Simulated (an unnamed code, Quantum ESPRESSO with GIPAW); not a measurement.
# Solid-state NMR of KRb2InF6 by GIPAW

What would the 19F NMR spectrum of KRb2InF6 look like, and which site gives which line?

Calculated with Quantum ESPRESSO with GIPAW 8.0dev (patched build); DFT, PBEsol, plane-wave PAW (pslibrary 1.0.0 recipes), scalar-relativistic, GIPAW; a patched development version of the program.

## 1. The starting structure

The structure is tetragonal, space group I4/m (No. 87). The conventional cell has a = 6.421 Å, b = 6.421 Å, c = 9.101 Å, α = 90.00°, β = 90.00°, γ = 90.00°. Nearest to In lie 6 F at 2.08 to 2.10 Å. Nearest to Rb lie 12 F at 2.86 to 3.64 Å. Nearest to K lie 6 F at 2.47 to 2.58 Å. Nearest to F lie 1 In at 2.08 Å and 1 K at 2.47 Å and 4 Rb at 3.22 Å. Nearest to F lie 1 In at 2.10 Å and 1 K at 2.58 Å and 4 Rb at 2.86 to 3.64 Å. Farther neighbours and most contacts between anions are not listed.

Coordinates:

```cif
data_structure
_symmetry_space_group_name_H-M 'P 1'
_symmetry_Int_Tables_number 1
_cell_length_a 6.4280
_cell_length_b 6.4280
_cell_length_c 6.4280
_cell_angle_alpha 120.073
_cell_angle_beta 120.073
_cell_angle_gamma 89.874
_cell_volume 187.60
loop_
_atom_site_label
_atom_site_type_symbol
_atom_site_fract_x
_atom_site_fract_y
_atom_site_fract_z
_atom_site_occupancy
In1 In 0.00000 0.00000 0.00000 1
Rb2 Rb 0.25000 0.75000 0.50000 1
Rb3 Rb 0.75000 0.25000 0.50000 1
K4 K 0.50000 0.50000 0.00000 1
F5 F 0.77167 0.77167 0.00000 1
F6 F 0.22833 0.22833 0.00000 1
F7 F 0.16067 0.28427 0.44493 1
F8 F 0.71573 0.16067 0.87640 1
F9 F 0.83933 0.71573 0.55507 1
F10 F 0.28427 0.83933 0.12360 1
```

The cell is an entry of the Crystallography Open Database; it need not be the form that is stable at ambient conditions.

This structure had its atoms relaxed beforehand (DFT, PBEsol, plane-wave PAW (pslibrary 1.0.0 recipes), Quantum ESPRESSO with GIPAW), starting from the database entry, since shieldings follow bond lengths closely.

## 2. The SCF step

GIPAW is a response on top of the ground state, so the wavefunctions come first. Their errors pass straight into the induced current, hence the tight threshold. No empty states are asked for: the response is solved without them. The mesh has a spacing of 0.35 Å⁻¹ at most. The PAW files were made with ld1.x from the pslibrary 1.0.0 recipes, with GIPAW reconstruction switched on (the recipe of F slightly mended, as the packaged one fails to give a sound file).

scf.in

```
&control
  calculation = 'scf'
  prefix = 'x'
  outdir = './tmp/'
  pseudo_dir = './'
/
&system
  ibrav = 0
  nat = 10
  ntyp = 4
  ecutwfc = 55
  ecutrho = 330
  nbnd = 41
/
&electrons
  conv_thr = 1.0d-10
  mixing_beta = 0.7
  electron_maxstep = 100
/
ATOMIC_SPECIES
  In 114.818 In.pbesol-dn-kjpaw_psl.1.0.0-gipaw.UPF
  Rb 85.468 Rb.pbesol-spn-kjpaw_psl.1.0.0-gipaw.UPF
  K 39.098 K.pbesol-spn-kjpaw_psl.1.0.0-gipaw.UPF
  F 18.998 F.pbesol-n-kjpaw_psl.1.0.0-gipaw.UPF
CELL_PARAMETERS angstrom
  -3.21049000 3.21049000 4.55030000
  3.21049000 -3.21049000 4.55030000
  3.21049000 3.21049000 -4.55030000
ATOMIC_POSITIONS crystal
  In 0.00000000 0.00000000 0.00000000
  Rb 0.25000000 0.75000000 0.50000000
  Rb 0.75000000 0.25000000 0.50000000
  K 0.50000000 0.50000000 -0.00000000
  F 0.77166952 0.77166952 0.00000000
  F 0.22833048 0.22833048 -0.00000000
  F 0.16066513 0.28426764 0.44493278
  F 0.71573236 0.16066513 0.87639749
  F 0.83933487 0.71573236 0.55506723
  F 0.28426764 0.83933487 0.12360251
K_POINTS automatic
  4 4 4 0 0 0
```

The run is started by

```bash
$ mpirun -np 4 pw.x -nk 4 -in scf.in > scf.out
```

The program printed:

```text
using ibrav=0 with symmetry is DISCOURAGED, use correct ibrav instead

     bravais-lattice index     =            0
     lattice parameter (alat)  =      12.1472  a.u.
     unit-cell volume          =    1266.0162 (a.u.)^3
     number of atoms/cell      =           10
     number of atomic types    =            4
     number of electrons       =        82.00
     number of Kohn-Sham states=           41
     kinetic-energy cutoff     =      55.0000  Ry
     charge density cutoff     =     330.0000  Ry
     scf convergence threshold =      1.0E-10
     mixing beta               =       0.7000
     number of iterations used =            8  plain     mixing
     Exchange-correlation= SLA-PW-PSX-PSC
                           (   1   4  10   8   0   0   0)
[...]
In               13.00   114.81800     In( 1.00)
     Rb                9.00    85.46800     Rb( 1.00)
     K                 9.00    39.09800     K ( 1.00)
     F                 7.00    18.99800     F ( 1.00)

      8 Sym. Ops., with inversion, found
[...]
number of k points=    14
[...]
Dense  grid:   128125 G-vectors     FFT dimensions: (  72,  72,  72)

     Smooth grid:    69817 G-vectors     FFT dimensions: (  60,  60,  60)

     Check: negative core charge=   -0.000002

     Initial potential from superposition of free atoms

     starting charge      81.9339, renormalised to      82.0000
     Starting wfcs are   57 randomized atomic wfcs

     Self-consistent Calculation

     iteration #  1     ecut=    55.00 Ry     beta= 0.70
     Davidson diagonalization with overlap
     ethr =  1.00E-02,  avg # of iterations =  1.0

     total energy              =   -1342.06830661 Ry
     estimated scf accuracy    <       1.34833798 Ry

     iteration #  2     ecut=    55.00 Ry     beta= 0.70
     Davidson diagonalization with overlap
     ethr =  1.64E-03,  avg # of iterations =  3.0

     total energy              =   -1342.40688610 Ry
     estimated scf accuracy    <       1.79943852 Ry

     iteration #  3     ecut=    55.00 Ry     beta= 0.70
     Davidson diagonalization with overlap
     ethr =  1.64E-03,  avg # of iterations =  3.0

     total energy              =   -1342.74633677 Ry
     estimated scf accuracy    <       0.00664469 Ry

[...]
total energy              =   -1342.75099706 Ry
[...]
iteration # 11     ecut=    55.00 Ry     beta= 0.70
     Davidson diagonalization with overlap
     ethr =  2.64E-12,  avg # of iterations =  3.0

     total energy              =   -1342.75099707 Ry
     estimated scf accuracy    <          5.9E-10 Ry

     iteration # 12     ecut=    55.00 Ry     beta= 0.70
     Davidson diagonalization with overlap
     ethr =  7.18E-13,  avg # of iterations =  2.0

     End of self-consistent calculation
     [one-electron energies left out]

!    total energy              =   -1342.75099707 Ry
     total all-electron energy =    -26074.528601 Ry
     estimated scf accuracy    <          2.9E-11 Ry

     The total energy is the sum of the following terms:
     one-electron contribution =    -274.76146162 Ry
     hartree contribution      =     188.13674232 Ry
     xc contribution           =    -152.41460207 Ry
     ewald contribution        =    -360.87555209 Ry
     one-center paw contrib.   =    -742.83612361 Ry

     convergence has been achieved in  12 iterations
[...]
JOB DONE.
```

Elapsed: 51 s, on 4 MPI ranks of Arm Neoverse V2, shared host; peak memory 1.2 GiB.

It converged in 12 cycles to an estimated accuracy of 3e-11 Ry, on 14 irreducible k-points.

## 3. Magnetic response

A uniform field breaks periodicity, so gipaw.x applies it as a wave of small q and takes the limit. It solves for the first-order states, builds the induced current and gets the field at each nucleus by Biot–Savart; the PAW spheres add what the smooth waves miss near the nuclei. pawproj makes the reconstruction use the PAW data sets' own projectors.

nmr.in

```
&inputgipaw
  job = 'nmr'
  prefix = 'x'
  tmp_dir = './tmp/'
  restart_mode = 'from_scratch'
  verbosity = 'low'
  q_gipaw = 0.01
  spline_ps = .true.
  conv_threshold = 1.0d-11
  use_nmr_macroscopic_shape = .false.
  pawproj(1) = .true.
  pawproj(2) = .true.
  pawproj(3) = .true.
  pawproj(4) = .true.
/
```

The run is started by

```bash
$ mpirun -np 4 gipaw.x -in nmr.in > nmr.out
```

The program printed:

```text
[banner, memory and clock lines left out]
[a note of our patched build left out]

     Parallelizing q-star over 1 images

     IMPORTANT: XC functional enforced from input :
     Exchange-correlation= PBESOL
                           (   1   4  10   8   0   0   0)
     Any further DFT definition will be discarded
     Please, verify this is what you really want

     Check: negative core charge=   -0.000002
[...]
projs nearly linearly dependent: l=0  n1,n2= 1, 2  s=  0.99580793
[...]
projs nearly linearly dependent: l=0  n1,n2= 1, 2  s=  0.99583929
[...]
alpha_pv=     50.1868 eV

     spline_ps is .false., expect some extrapolation errors

     q-space interpolation up to    66.00 Rydberg

     GIPAW job: nmr
     NMR macroscopic correction: no
[...]
Computing the magnetic susceptibility     isolve=0    ethr=  0.1000E-10
     Starting from scratch
     k-point #    1 of    14      pool #  1    cpu time:       1.8
[...]
End of magnetic susceptibility calculation

     f-sum rule (1st term):
           -73.9442          0.0001         -0.0000
            -0.0001        -73.9442         -0.0000
             0.0000          0.0000        -73.9378

     f-sum rule (2nd term):
            -2.3595         -0.0001          0.0000
             0.0001         -2.3595         -0.0000
             0.0000          0.0000         -2.3660

     f-sum rule (should be   -76.2870):
           -76.3037         -0.0000         -0.0000
             0.0000        -76.3037         -0.0000
             0.0000          0.0000        -76.3037

[... susceptibilities left out ...]
     Contributions to the NMR chemical shifts: -------------------------------

     Macroscopic shape contribution in ppm:                    0.00
             0.0000          0.0000          0.0000
             0.0000          0.0000          0.0000
             0.0000          0.0000          0.0000

     Core contribution in ppm:

     Atom  1  In  pos: (  0.000000  0.000000  0.000000)  core sigma:        4925.03
     Atom  2  Rb  pos: (  0.499451  0.000000  0.353941)  core sigma:        3326.77
     Atom  3  Rb  pos: (  0.000000  0.499451  0.353941)  core sigma:        3326.77
     Atom  4  K   pos: (  0.000000  0.000000  0.707883)  core sigma:        1192.38
     Atom  5  F   pos: (  0.000000 -0.000000  1.092503)  core sigma:         305.83
     Atom  6  F   pos: ( -0.000000  0.000000  0.323262)  core sigma:         305.83
     Atom  7  F   pos: (  0.283955  0.160489 -0.000000)  core sigma:         305.83
     Atom  8  F   pos: (  0.160489  0.714946  0.000000)  core sigma:         305.83
     Atom  9  F   pos: (  0.215495  0.338962  0.707883)  core sigma:         305.83
     Atom 10  F   pos: (  0.338962 -0.215495  0.707883)  core sigma:         305.83

     Bare contribution in ppm:

     Atom  1  In  pos: (  0.000000  0.000000  0.000000)  bare sigma:          82.18
[...]
Atom  2  Rb  pos: (  0.499451  0.000000  0.353941)  bare sigma:         110.88
[...]
Atom  3  Rb  pos: (  0.000000  0.499451  0.353941)  bare sigma:         110.88
[...]
Atom  4  K   pos: (  0.000000  0.000000  0.707883)  bare sigma:         116.61
[...]
Atom  5  F   pos: (  0.000000 -0.000000  1.092503)  bare sigma:          90.96
[...]
Atom  6  F   pos: ( -0.000000  0.000000  0.323262)  bare sigma:          90.96
[...]
Atom  7  F   pos: (  0.283955  0.160489 -0.000000)  bare sigma:          88.85
[...]
Atom  8  F   pos: (  0.160489  0.714946  0.000000)  bare sigma:          88.85
[...]
Atom  9  F   pos: (  0.215495  0.338962  0.707883)  bare sigma:          88.85
[...]
Atom 10  F   pos: (  0.338962 -0.215495  0.707883)  bare sigma:          88.85
[...]
Diamagnetic contribution in ppm:

     Atom  1  In  pos: (  0.000000  0.000000  0.000000)  dia sigma:         102.70
[...]
Atom  2  Rb  pos: (  0.499451  0.000000  0.353941)  dia sigma:         -15.98
[...]
Atom  3  Rb  pos: (  0.000000  0.499451  0.353941)  dia sigma:         -15.98
[...]
Atom  4  K   pos: (  0.000000  0.000000  0.707883)  dia sigma:          -3.51
[...]
Atom  5  F   pos: (  0.000000 -0.000000  1.092503)  dia sigma:          42.90
[...]
Atom  6  F   pos: ( -0.000000  0.000000  0.323262)  dia sigma:          42.90
[...]
Atom  7  F   pos: (  0.283955  0.160489 -0.000000)  dia sigma:          42.89
[...]
Atom  8  F   pos: (  0.160489  0.714946  0.000000)  dia sigma:          42.89
[...]
Atom  9  F   pos: (  0.215495  0.338962  0.707883)  dia sigma:          42.89
[...]
Atom 10  F   pos: (  0.338962 -0.215495  0.707883)  dia sigma:          42.89
[...]
Paramagnetic contribution in ppm:

     Atom  1  In  pos: (  0.000000  0.000000  0.000000)  para sigma:         787.25
[...]
Atom  2  Rb  pos: (  0.499451  0.000000  0.353941)  para sigma:        -954.78
[...]
Atom  3  Rb  pos: (  0.000000  0.499451  0.353941)  para sigma:        -954.78
[...]
Atom  4  K   pos: (  0.000000  0.000000  0.707883)  para sigma:        -235.14
[...]
Atom  5  F   pos: (  0.000000 -0.000000  1.092503)  para sigma:         187.54
[...]
Atom  6  F   pos: ( -0.000000  0.000000  0.323262)  para sigma:         187.54
[...]
Atom  7  F   pos: (  0.283955  0.160489 -0.000000)  para sigma:         178.40
[...]
Atom  8  F   pos: (  0.160489  0.714946  0.000000)  para sigma:         178.40
[...]
Atom  9  F   pos: (  0.215495  0.338962  0.707883)  para sigma:         178.40
[...]
Atom 10  F   pos: (  0.338962 -0.215495  0.707883)  para sigma:         178.40
[...]
Paramagnetic US occ-occ contribution in ppm:

     Atom  1  In  pos: (  0.000000  0.000000  0.000000)  para_oo sigma:         -18.91
[...]
Atom  2  Rb  pos: (  0.499451  0.000000  0.353941)  para_oo sigma:          -2.54
[...]
Atom  3  Rb  pos: (  0.000000  0.499451  0.353941)  para_oo sigma:          -2.54
[...]
Atom  4  K   pos: (  0.000000  0.000000  0.707883)  para_oo sigma:          -2.34
[...]
Atom  5  F   pos: (  0.000000 -0.000000  1.092503)  para_oo sigma:           0.12
[...]
Atom  6  F   pos: ( -0.000000  0.000000  0.323262)  para_oo sigma:           0.12
[...]
Atom  7  F   pos: (  0.283955  0.160489 -0.000000)  para_oo sigma:           0.05
[...]
Atom  8  F   pos: (  0.160489  0.714946  0.000000)  para_oo sigma:           0.05
[...]
Atom  9  F   pos: (  0.215495  0.338962  0.707883)  para_oo sigma:           0.05
[...]
Atom 10  F   pos: (  0.338962 -0.215495  0.707883)  para_oo sigma:           0.05
[...]
Paramagnetic US L_R Q_R contribution in ppm:

     Atom  1  In  pos: (  0.000000  0.000000  0.000000)  para_lq sigma:       -2395.68
[...]
Atom  2  Rb  pos: (  0.499451  0.000000  0.353941)  para_lq sigma:         717.60
[...]
Atom  3  Rb  pos: (  0.000000  0.499451  0.353941)  para_lq sigma:         717.60
[...]
Atom  4  K   pos: (  0.000000  0.000000  0.707883)  para_lq sigma:         100.59
[...]
Atom  5  F   pos: (  0.000000 -0.000000  1.092503)  para_lq sigma:        -327.24
[...]
Atom  6  F   pos: ( -0.000000  0.000000  0.323262)  para_lq sigma:        -327.24
[...]
Atom  7  F   pos: (  0.283955  0.160489 -0.000000)  para_lq sigma:        -327.24
[...]
Atom  8  F   pos: (  0.160489  0.714946  0.000000)  para_lq sigma:        -327.24
[...]
Atom  9  F   pos: (  0.215495  0.338962  0.707883)  para_lq sigma:        -327.24
[...]
Atom 10  F   pos: (  0.338962 -0.215495  0.707883)  para_lq sigma:        -327.24
[...]
Total NMR chemical shifts in ppm: ---------------------------------------
     (adopting the Simpson convention for anisotropy and asymmetry)-----------

     Atom  1  In  pos: (  0.000000  0.000000  0.000000)  Total sigma:        3482.56
          3475.3353         -0.2122          0.0000
             0.2122       3475.3353         -0.0000
             0.0000          0.0000       3497.0057

     In      1    anisotropy:     21.67    eta:    0.0000
[...]
Atom  2  Rb  pos: (  0.499451  0.000000  0.353941)  Total sigma:        3181.95
          3164.8882          0.0688          0.0000
            -0.0688       3164.8882         -0.0000
            -0.0000         -0.0000       3216.0639

     Rb      2    anisotropy:     51.18    eta:    0.0000
[...]
Atom  3  Rb  pos: (  0.000000  0.499451  0.353941)  Total sigma:        3181.95
[... its tensor is left out ...]
     Atom  4  K   pos: (  0.000000  0.000000  0.707883)  Total sigma:        1168.60
          1163.2038          0.9274          0.0000
            -0.9274       1163.2038         -0.0000
             0.0000         -0.0000       1179.3930

     K       4    anisotropy:     16.19    eta:    0.0000
[...]
Atom  5  F   pos: (  0.000000 -0.000000  1.092503)  Total sigma:         300.09
           266.1849         -0.7357          0.0000
             0.7357        266.1849          0.0000
             0.0000          0.0000        367.8968

     F       5    anisotropy:    101.71    eta:    0.0000
[...]
Atom  6  F   pos: ( -0.000000  0.000000  0.323262)  Total sigma:         300.09
[... its tensor is left out ...]
     Atom  7  F   pos: (  0.283955  0.160489 -0.000000)  Total sigma:         288.79
           311.5810         36.3850         -0.0000
            36.3678        284.4286         -0.0000
            -0.0000         -0.0000        270.3515

     F       7    anisotropy:     72.07    eta:    0.2326
[...]
Atom  8  F   pos: (  0.160489  0.714946  0.000000)  Total sigma:         288.79
[... its tensor is left out ...]
     Atom  9  F   pos: (  0.215495  0.338962  0.707883)  Total sigma:         288.79
[... its tensor is left out ...]
     Atom 10  F   pos: (  0.338962 -0.215495  0.707883)  Total sigma:         288.79
[... its tensor is left out ...]
```

The job ended after 10 min (4 MPI ranks; peak memory 0.62 GiB).

The f-sum rule is met to 0.017 of 76.3 (0.02 %). Converged shieldings require that this miss be small, but a small miss does not prove them.

From the symmetric part of each tensor, with principal values σ11 ≤ σ22 ≤ σ33: σ_iso is their mean, the span is σ33 − σ11 and the skew 3(σ_iso − σ22)/span. (gipaw.x prints an anisotropy in another convention.)

```
site  atom no.  atoms in cell  σ_iso (ppm)  span (ppm)  skew
  In         1              1         3483          22  1.00
  Rb         2              2         3182          51  1.00
   K         4              1       1168.6        16.2  1.00
F(1)         5              2        300.1       101.7  1.00
F(2)         7              4        288.8        77.7  0.71
```

The macroscopic shape term is switched off. For a spherical sample the valence susceptibility of this run would add about 9 ppm to every site, a rough estimate, since the susceptibility converges slowly and lacks part of the PAW terms. Differences within the crystal don't depend on it, but shieldings of different compounds can't be compared to better than a few ppm without it.

An axis of order three or more runs through In, Rb, K and F(1), so two principal values coincide and the skew is ±1. In this run the largest span is that of F(1) (site symmetry 4), with principal values 266.2, 266.2 and 367.9 ppm.

How the isotropic values are made up (ppm). The core part is that of the free atom's core; bare is the current of the smooth valence states; the last two are what the PAW spheres add to the diamagnetic and the paramagnetic current:

| site | core | bare | reconstruction, dia | reconstruction, para |
| --- | --- | --- | --- | --- |
| In | 4925.0 | 82.2 | 102.7 | -1627.3 |
| Rb | 3326.8 | 110.9 | -16.0 | -239.7 |
| K | 1192.4 | 116.6 | -3.5 | -136.9 |
| F(1) | 305.8 | 91.0 | 42.9 | -139.6 |
| F(2) | 305.8 | 88.9 | 42.9 | -148.8 |

(Part 1 of 2 ends here.)

[Banner, clock, file and message-heading lines were taken out of the pw.x and gipaw.x logs.]

[Logs are printed without paths, hosts, clocks, repeated set-up lines and the standing remarks that a program may print on its own settings, such as how far it seeks lower states.]

[Hosts, paths, dates, database ids (printed as entryN), source tags and the programs' standing remarks are cut or masked in the printed files.]

[Where no reference line passes its bar on scatter, no shift is given, so a measured shift of this compound may stand uncompared.]
